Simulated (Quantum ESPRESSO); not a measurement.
## CdF2: electronic free energy of the static lattice less the lowest against volume, fitted and tested on a withheld row

System: CdF2, 1 Cd and 2 F in the cell, space group Fm-3m. From the study “CdF2 (Fm-3m): how pressure shifts the optical phonon”.

Method: DFT LDA, scalar-relativistic, plane waves, PseudoDojo norm-conserving pseudopotentials (Quantum ESPRESSO 7.5). Settings shared by all rows: cutoff 112 Ry, 8×8×8 k-mesh, fixed occupations, SCF threshold 1.00e-12 Ry.

Each row is one run; the cell is scaled evenly and the fractional positions agree within 0.0002.

Results; the value marked ? is withheld (times on 4 MPI ranks of Arm Neoverse V2, shared host):

| volume (Å³/atom) | electronic free energy of the static lattice less the lowest (meV/atom) | time |
| --- | --- | --- |
| 11.649 | 19.98 | 15 s |
| 12.02 | ? | 15 s |
| 12.392 | 0.00 | 14 s |
| 12.764 | 4.14 | 16 s |
| 13.136 | 15.70 | 17 s |

Q: Choose a law, fit it, and give the withheld electronic free energy of the static lattice less the lowest (volume = 12.02 Å³/atom).

**Law.** Energy against volume follows the Birch–Murnaghan form, which is a polynomial in the Eulerian strain: second order (which fixes B′ at 4), a parabola in t = (V/12.392)^(−2/3) − 1. In symbols, E = c0 + c1 t + c2 t², with electronic free energy of the static lattice less the lowest in meV/atom.

**Fit.** Least squares on 4 rows gives c0 = 0.048414, c1 = 9.2883 and c2 = 11030.3.

| volume (Å³/atom) | t | computed | fit | computed − fit |
| --- | --- | --- | --- | --- |
| 11.649 | 0.042082 | 19.98 | 19.973 | 0.007 |
| 12.392 | 0 | 0.00 | 0.048 | -0.048 |
| 12.764 | -0.019525 | 4.14 | 4.072 | 0.068 |
| 13.136 | -0.038125 | 15.70 | 15.727 | -0.027 |

The slope vanishes at t = -4.21e-4, so the minimum lies at V = 12.392 × (1 + t)^(−3/2) = 12.4 Å³/atom. There B = V d²E/dV² = (4/9)(1 + t)² (d²E/dt²) / V = 127 GPa.

**Prediction.** At volume = 12.02 Å³/atom, t = 0.020527, so the law predicts 4.887 meV/atom. The computed value is 4.71 meV/atom, 0.177 below the prediction. The row lies between fitted rows, so this is an interpolation.

[Hosts, paths, dates, database ids (printed as entryN), source tags and the programs' standing remarks are cut or masked in the printed files.]
